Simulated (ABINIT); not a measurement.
Planning a run of ABINIT 10.8.3 on KF (Pm-3m). The input:

```
acell 3*1.0 Angstrom
rprim 
  3.258955000000 0.000000000000 0.000000000000
  0.000000000000 3.258955000000 0.000000000000
  0.000000000000 0.000000000000 3.258955000000
ntypat 2
znucl 19 9
natom 2
typat 1 2
xred 
  0.000000000000 0.000000000000 0.000000000000
  0.500000000000 0.500000000000 0.500000000000
pp_dirpath "pseudos"
pseudos "K.upf, F.upf"
ecut 36
ngkpt 4 4 4
nshiftk 1
shiftk 0 0 0
kptopt 1
chksymbreak 0
istwfk *1
occopt 1
irdwfk 1
optdriver 4
nband 40
gwcalctyp 10
ecutsigx 36
symsigma 1
nkptgw 10
kptgw 
  0.0000000000 0.0000000000 0.0000000000
  0.2500000000 0.0000000000 0.0000000000
  0.5000000000 0.0000000000 0.0000000000
  0.2500000000 0.2500000000 0.0000000000
  0.5000000000 0.2500000000 0.0000000000
  0.5000000000 0.5000000000 0.0000000000
  0.2500000000 0.2500000000 0.2500000000
  0.5000000000 0.2500000000 0.2500000000
  0.5000000000 0.5000000000 0.2500000000
  0.5000000000 0.5000000000 0.5000000000
bdgw 
  1 14
  1 14
  1 14
  1 14
  1 14
  1 14
  1 14
  1 14
  1 14
  1 14
ecuteps 3.9
irdscr 1
ppmodel 1
irdqps 1
indata_prefix "in"
outdata_prefix "out"
tmpdata_prefix "tmp"
```

```sh
OMP_NUM_THREADS=1 mpirun -n 4 abinit run.abi > log
```

Q: Estimate wall time and host memory on 4 MPI ranks of Arm Neoverse V2, shared host.

It took 18 s; on shared hardware allow 8.9 s to 36 s. Peak host memory was 0.88 GiB.

[Paths, hosts, dates, memory and timing lines, banners, echoed tables and standing remarks are left out of the program output.]

[Logs are printed without paths, hosts, clocks, repeated set-up lines and the standing remarks that a program may print on its own settings, such as how far it seeks lower states.]

[Runs of the session that timed out or met a known fault of the program may be left out.]

[Hosts, paths, dates, database ids (printed as entryN), source tags and the programs' standing remarks are cut or masked in the printed files.]

[G0W0 gaps are taken among the corrected bands and points alone; a level outside them can change the order at an edge.]

[Where the unnamed code stands beside ABINIT at settings called matched, ABINIT's density can come from a denser mesh and the files from another edition; pairs whose starting gaps differed by over 0.03 eV were left out, so agreement reads better than it is.]
